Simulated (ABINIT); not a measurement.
# CaF2 (Fluorite): one start, several treatments of the self-energy

How much does the gap of CaF2 (Fluorite) depend on the approximation to the self-energy?

Calculated with ABINIT 10.8.3; PBE and many-body steps on it, plane waves.

Most raw output is cut from this account.

## 1. The starting structure

It takes space group Fm-3m (No. 225, cubic). The conventional cell has a = 5.462 Å, b = 5.462 Å, c = 5.462 Å, α = 90.00°, β = 90.00°, γ = 90.00°. Nearest to Ca lie 8 F at 2.37 Å. Nearest to F lie 4 Ca at 2.37 Å. Farther neighbours and most contacts between anions are not listed.

The cell and positions come from the Crystallography Open Database and are kept as given unless a step says otherwise.

## 2. Empty states on the mesh, 6×6×6 mesh, 141 bands

This step: ABINIT 10.8.3; DFT, PBE, plane waves, norm-conserving pseudopotentials.

The sums over transitions need many empty states on a uniform mesh; this step solves for them.

Contents of run.abi:

```
acell 3*1.0 Angstrom
rprim 
  0.000000000000 2.731000000000 2.731000000000
  2.731000000000 0.000000000000 2.731000000000
  2.731000000000 2.731000000000 -0.000000000000
ntypat 2
znucl 20 9
natom 3
typat 1 2 2
xred 
  0.000000000000 0.000000000000 0.000000000000
  0.250000000000 0.250000000000 0.250000000000
  0.750000000000 0.750000000000 0.750000000000
pp_dirpath "pseudos"
pseudos "Ca.upf, F.upf"
ecut 36
ngkpt 6 6 6
nshiftk 1
shiftk 0 0 0
kptopt 1
chksymbreak 0
irdden 1
istwfk *1
nband 141
prtvol 0
optdriver 6
gwr_task "HDIAGO"
paral_kgb 0
occopt 1
indata_prefix "in"
outdata_prefix "out"
tmpdata_prefix "tmp"
```

Run with:

```sh
OMP_NUM_THREADS=1 mpirun -n 4 abinit run.abi > log
```

Wall time 72 s (4 MPI ranks of Arm Neoverse V1, shared host); peak memory 2 GiB.

This step gave:

| Item | Value |
| --- | --- |
| gap | 7.332 eV |
| k of the valence top | 0.5, 0.5, 0 |
| k of the conduction bottom | 0, 0, 0 |
| least direct gap | 7.585 eV |
| k points computed | 16 |
| lowest point of the top converged band, above the valence top | 111.6857 eV |

On this mesh the gap is 7.332 eV.

The density comes from a self-consistent run that is not shown.

## 3. Screening, 6×6×6 mesh, 133 bands, screening to 190.5 eV

The RPA dielectric matrix is built and inverted for each q.

This step: RPA screening on PBE, plane waves, norm-conserving pseudopotentials.

Edit run.abi of step 2 so:

```diff
@@ -21,10 +21,11 @@
 chksymbreak 0
-irdden 1
 istwfk *1
-nband 141
-prtvol 0
-optdriver 6
-gwr_task "HDIAGO"
-paral_kgb 0
 occopt 1
+irdwfk 1
+optdriver 3
+nband 133
+ecuteps 7
+inclvkb 2
+awtr 1
+symchi 1
 indata_prefix "in"
```

It took 4.5 min on 4 MPI ranks; peak memory 1.7 GiB.

This step gave:

```
ε∞ with local fields, on this mesh, along the program's q direction : 2.179
the same without local fields                                       : 2.364
plasma frequency                                                    : 28.50 eV
plane waves in the screening matrix                                 : 259
```

Local fields lower ε∞ by 8 %.

## 4. G0W0, Godby-Needs plasmon pole

The self-energy is evaluated for the states that the input lists, and the levels follow from it, in one-shot runs by the linearised quasiparticle equation.

This step: G0W0 on PBE, plane waves, norm-conserving pseudopotentials.

Edit run.abi of step 3 so:

```diff
@@ -24,8 +24,17 @@
 irdwfk 1
-optdriver 3
+optdriver 4
 nband 133
+gwcalctyp 0
+ecutsigx 36
+symsigma 1
+nkptgw 2
+kptgw 
+  0.5000000000 0.5000000000 0.0000000000
+  0.0000000000 0.0000000000 0.0000000000
+bdgw 
+  10 14
+  10 15
 ecuteps 7
-inclvkb 2
-awtr 1
-symchi 1
+irdscr 1
+ppmodel 1
 indata_prefix "in"
```

The job ended after 31 s (4 MPI ranks; peak memory 1.7 GiB; 2.1 min of CPU time).

This step gave:

- G0W0 gap on the points computed: 10.30 eV
- starting gap on the mesh: 7.332 eV
- k of the valence top: 0.5, 0.5, 0
- k of the conduction bottom: 0, 0, 0
- Z at the valence top: 0.814
- Z at the conduction bottom: 0.89
- least direct G0W0 gap on the computed points: 10.62 eV

The gap on the mesh goes from 7.33 eV to 10.30 eV, a correction of +2.97 eV.

## 5. G0W0, Hybertsen-Louie plasmon pole

Edit run.abi of step 4 so:

```diff
@@ -38,3 +38,3 @@
 irdscr 1
-ppmodel 1
+ppmodel 2
 indata_prefix "in"
```

The job ended after 30 s (4 MPI ranks; peak memory 1.7 GiB; 2 min of CPU time).

This step gave:

```
G0W0 gap on the points computed              : 10.91 eV
starting gap on the mesh                     : 7.332 eV
k of the valence top                         : 0.5, 0.5, 0
k of the conduction bottom                   : 0, 0, 0
Z at the valence top                         : 0.877
Z at the conduction bottom                   : 0.918
least direct G0W0 gap on the computed points : 11.23 eV
```

Against G0W0 in ABINIT (6×6×6 mesh, 133 bands, screening to 190.5 eV, Godby-Needs plasmon pole), the gap moves by +0.603 eV.

## 6. G0W0, von der Linden-Horsch plasmon pole

Edit run.abi of step 5 so:

```diff
@@ -38,3 +38,3 @@
 irdscr 1
-ppmodel 2
+ppmodel 3
 indata_prefix "in"
```

Wall time 13 s (4 MPI ranks); peak memory 1.6 GiB; 52 s of CPU time.

Numbers from this step:

```yaml
g0w0_gap_on_the_points_computed: 10.54 eV
starting_gap_on_the_mesh: 7.332 eV
k_of_the_valence_top: 0.5, 0.5, 0
k_of_the_conduction_bottom: 0, 0, 0
least_direct_g0w0_gap_on_the_computed_points: 10.88 eV
```

Against G0W0 in ABINIT (6×6×6 mesh, 133 bands, screening to 190.5 eV, Godby-Needs plasmon pole), the gap moves by +0.235 eV.

## 7. G0W0, Engel-Farid plasmon pole

Edit run.abi of step 6 so:

```diff
@@ -38,3 +38,3 @@
 irdscr 1
-ppmodel 3
+ppmodel 4
 indata_prefix "in"
```

Run time: 13 s. Hardware: 4 MPI ranks; peak memory 1.6 GiB.

This step gave:

```
G0W0 gap on the points computed              : 10.39 eV
starting gap on the mesh                     : 7.332 eV
k of the valence top                         : 0.5, 0.5, 0
k of the conduction bottom                   : 0, 0, 0
least direct G0W0 gap on the computed points : 10.72 eV
```

Against G0W0 in ABINIT (6×6×6 mesh, 133 bands, screening to 190.5 eV, Godby-Needs plasmon pole), the gap moves by +0.089 eV.

## 8. One-shot Hartree-Fock

This step: one-shot Hartree-Fock on PBE, plane waves, norm-conserving pseudopotentials.

Edit run.abi of step 7 so:

```diff
@@ -25,4 +25,4 @@
 optdriver 4
-nband 133
-gwcalctyp 0
+nband 16
+gwcalctyp 5
 ecutsigx 36
@@ -36,5 +36,4 @@
   10 15
-ecuteps 7
-irdscr 1
-ppmodel 4
+ixc_sigma 40
+fftgw 31
 indata_prefix "in"
```

The job ended after 3.1 s (4 MPI ranks; peak memory 0.82 GiB).

This step gave:

- quasiparticle gap on the points computed: 19.08 eV
- starting gap on the mesh: 7.332 eV
- k of the valence top: 0.5, 0.5, 0
- k of the conduction bottom: 0, 0, 0
- least direct quasiparticle gap on the computed points: 19.36 eV

Against G0W0 in ABINIT (6×6×6 mesh, 133 bands, screening to 190.5 eV, Godby-Needs plasmon pole), the gap moves by +8.781 eV.

## 9. Screening, 6×6×6 mesh, 133 bands, screening to 190.5 eV

This step: RPA screening on PBE, plane waves, norm-conserving pseudopotentials.

Edit run.abi of step 8 so:

```diff
@@ -24,16 +24,14 @@
 irdwfk 1
-optdriver 4
-nband 16
-gwcalctyp 5
-ecutsigx 36
-symsigma 1
-nkptgw 2
-kptgw 
-  0.5000000000 0.5000000000 0.0000000000
-  0.0000000000 0.0000000000 0.0000000000
-bdgw 
-  10 14
-  10 15
-ixc_sigma 40
-fftgw 31
+optdriver 3
+nband 133
+ecuteps 7
+inclvkb 2
+awtr 1
+symchi 1
+gwcalctyp 2
+nfreqre 16
+freqremax 40 eV
+nfreqim 8
+spmeth 1
+nomegasf 120
 indata_prefix "in"
```

It took 9 min on 4 MPI ranks; peak memory 2 GiB.

This step gave:

```yaml
eps_infinity_with_local_fields_on_this_mesh_along_the_program_s_q_direction: 2.183
the_same_without_local_fields: 2.368
plasma_frequency: 28.50 eV
plane_waves_in_the_screening_matrix: 259
```

## 10. G0W0, contour deformation

This step: G0W0 on PBE, plane waves, norm-conserving pseudopotentials.

Edit run.abi of step 9 so:

```diff
@@ -24,14 +24,16 @@
 irdwfk 1
-optdriver 3
+optdriver 4
 nband 133
+gwcalctyp 2
+ecutsigx 36
+symsigma 1
+nkptgw 2
+kptgw 
+  0.5000000000 0.5000000000 0.0000000000
+  0.0000000000 0.0000000000 0.0000000000
+bdgw 
+  10 14
+  10 15
 ecuteps 7
-inclvkb 2
-awtr 1
-symchi 1
-gwcalctyp 2
-nfreqre 16
-freqremax 40 eV
-nfreqim 8
-spmeth 1
-nomegasf 120
+irdscr 1
 indata_prefix "in"
```

It took 18 s on 4 MPI ranks; peak memory 2.2 GiB.

Numbers from this step:

| Item | Value |
| --- | --- |
| G0W0 gap on the points computed | 10.28 eV |
| starting gap on the mesh | 7.332 eV |
| k of the valence top | 0.5, 0.5, 0 |
| k of the conduction bottom | 0, 0, 0 |
| least direct G0W0 gap on the computed points | 10.60 eV |

Against G0W0 in ABINIT (6×6×6 mesh, 133 bands, screening to 190.5 eV, Godby-Needs plasmon pole), the gap moves by −0.018 eV.

## 11. Screening, 6×6×6 mesh, 133 bands, screening to 190.5 eV

This step: RPA screening on PBE, plane waves, norm-conserving pseudopotentials.

Edit run.abi of step 10 so:

```diff
@@ -24,16 +24,11 @@
 irdwfk 1
-optdriver 4
+optdriver 3
 nband 133
-gwcalctyp 2
-ecutsigx 36
-symsigma 1
-nkptgw 2
-kptgw 
-  0.5000000000 0.5000000000 0.0000000000
-  0.0000000000 0.0000000000 0.0000000000
-bdgw 
-  10 14
-  10 15
 ecuteps 7
-irdscr 1
+inclvkb 2
+awtr 1
+symchi 1
+gwcalctyp 1
+nfreqre 0
+nfreqim 16
 indata_prefix "in"
```

Run time: 15 min. Hardware: 4 MPI ranks; peak memory 1.8 GiB; 62 min of CPU time.

This step gave:

```yaml
eps_infinity_with_local_fields_on_this_mesh_along_the_program_s_q_direction: 2.179
the_same_without_local_fields: 2.364
plasma_frequency: 28.50 eV
plane_waves_in_the_screening_matrix: 259
```

## 12. G0W0, analytic continuation

This step: G0W0 on PBE, plane waves, norm-conserving pseudopotentials.

Edit run.abi of step 11 so:

```diff
@@ -24,11 +24,18 @@
 irdwfk 1
-optdriver 3
+optdriver 4
 nband 133
+gwcalctyp 1
+ecutsigx 36
+symsigma 1
+nkptgw 2
+kptgw 
+  0.5000000000 0.5000000000 0.0000000000
+  0.0000000000 0.0000000000 0.0000000000
+bdgw 
+  10 14
+  10 15
 ecuteps 7
-inclvkb 2
-awtr 1
-symchi 1
-gwcalctyp 1
-nfreqre 0
-nfreqim 16
+irdscr 1
+nomegasi 12
+omegasimax 25 eV
 indata_prefix "in"
```

Wall time 24 s (4 MPI ranks); peak memory 2 GiB; 94 s of CPU time.

Numbers from this step:

| Property | Result |
| --- | --- |
| G0W0 gap on the points computed | 10.27 eV |
| starting gap on the mesh | 7.332 eV |
| k of the valence top | 0.5, 0.5, 0 |
| k of the conduction bottom | 0, 0, 0 |
| least direct G0W0 gap on the computed points | 10.58 eV |

Against G0W0 in ABINIT (6×6×6 mesh, 133 bands, screening to 190.5 eV, Godby-Needs plasmon pole), the gap moves by −0.035 eV.

## 13. The runs together

Times are wall times on 4 MPI ranks of Arm Neoverse V1, shared host, good to a factor of about two. A run's time includes the screening step that it read.

```csv
run,mesh,bands,screening cutoff (eV),DFT gap (eV),gap on the mesh (eV),direct (eV),ε∞ used,time
"G0W0, Godby-Needs plasmon pole",6×6×6,133,190.5,7.332,10.302,10.623,2.18,5 min
"G0W0, Hybertsen-Louie plasmon pole",6×6×6,133,190.5,7.332,10.905,11.225,2.18,5 min
"G0W0, von der Linden-Horsch plasmon pole",6×6×6,133,190.5,7.332,10.537,10.882,2.18,4.7 min
"G0W0, Engel-Farid plasmon pole",6×6×6,133,190.5,7.332,10.391,10.717,2.18,4.7 min
one-shot Hartree-Fock,6×6×6,-,-,7.332,19.083,19.360,-,3.1 s
"G0W0, contour deformation",6×6×6,133,190.5,7.332,10.284,10.596,2.18,9.3 min
"G0W0, analytic continuation",6×6×6,133,190.5,7.332,10.267,10.579,2.18,16 min
```

## 14. Results

| Property | Result |
| --- | --- |
| G0W0, Godby-Needs plasmon pole | 10.302 eV |
| G0W0, Hybertsen-Louie plasmon pole | 10.905 eV |
| G0W0, von der Linden-Horsch plasmon pole | 10.537 eV |
| G0W0, Engel-Farid plasmon pole | 10.391 eV |
| one-shot Hartree-Fock | 19.083 eV |
| G0W0, contour deformation | 10.284 eV |
| G0W0, analytic continuation | 10.267 eV |
| known limits | not at the basis limit |

In words: G0W0, Hybertsen-Louie plasmon pole: +0.603 eV against G0W0, Godby-Needs plasmon pole. G0W0, von der Linden-Horsch plasmon pole: +0.235 eV against G0W0, Godby-Needs plasmon pole. G0W0, Engel-Farid plasmon pole: +0.089 eV against G0W0, Godby-Needs plasmon pole. One-shot Hartree-Fock: +8.781 eV against G0W0, Godby-Needs plasmon pole. G0W0, contour deformation: −0.018 eV against G0W0, Godby-Needs plasmon pole. G0W0, analytic continuation: −0.035 eV against G0W0, Godby-Needs plasmon pole. Bare exchange alone opens the gap to 19.08 eV; against G0W0, correlation takes back 8.78 eV. Bands and cutoff are finite, so the gap is not at the basis limit. The miss can reach some tenths of an eV and take either sign; the mesh is an error of its own. In the G0W0 runs levels were corrected at 2 k points alone, so a gap called «on the mesh» is the least over those, and an edge elsewhere would be missed.

[Paths, hosts, dates, memory and timing lines, banners, echoed tables and standing remarks are left out of the program output.]

[Logs are printed without paths, hosts, clocks, repeated set-up lines and the standing remarks that a program may print on its own settings, such as how far it seeks lower states.]

[Runs of the session that timed out or met a known fault of the program may be left out.]

[Hosts, paths, dates, database ids (printed as entryN), source tags and the programs' standing remarks are cut or masked in the printed files.]

[G0W0 gaps are taken among the corrected bands and points alone; a level outside them can change the order at an edge.]

[Where the unnamed code stands beside ABINIT at settings called matched, ABINIT's density can come from a denser mesh and the files from another edition; pairs whose starting gaps differed by over 0.03 eV were left out, so agreement reads better than it is.]
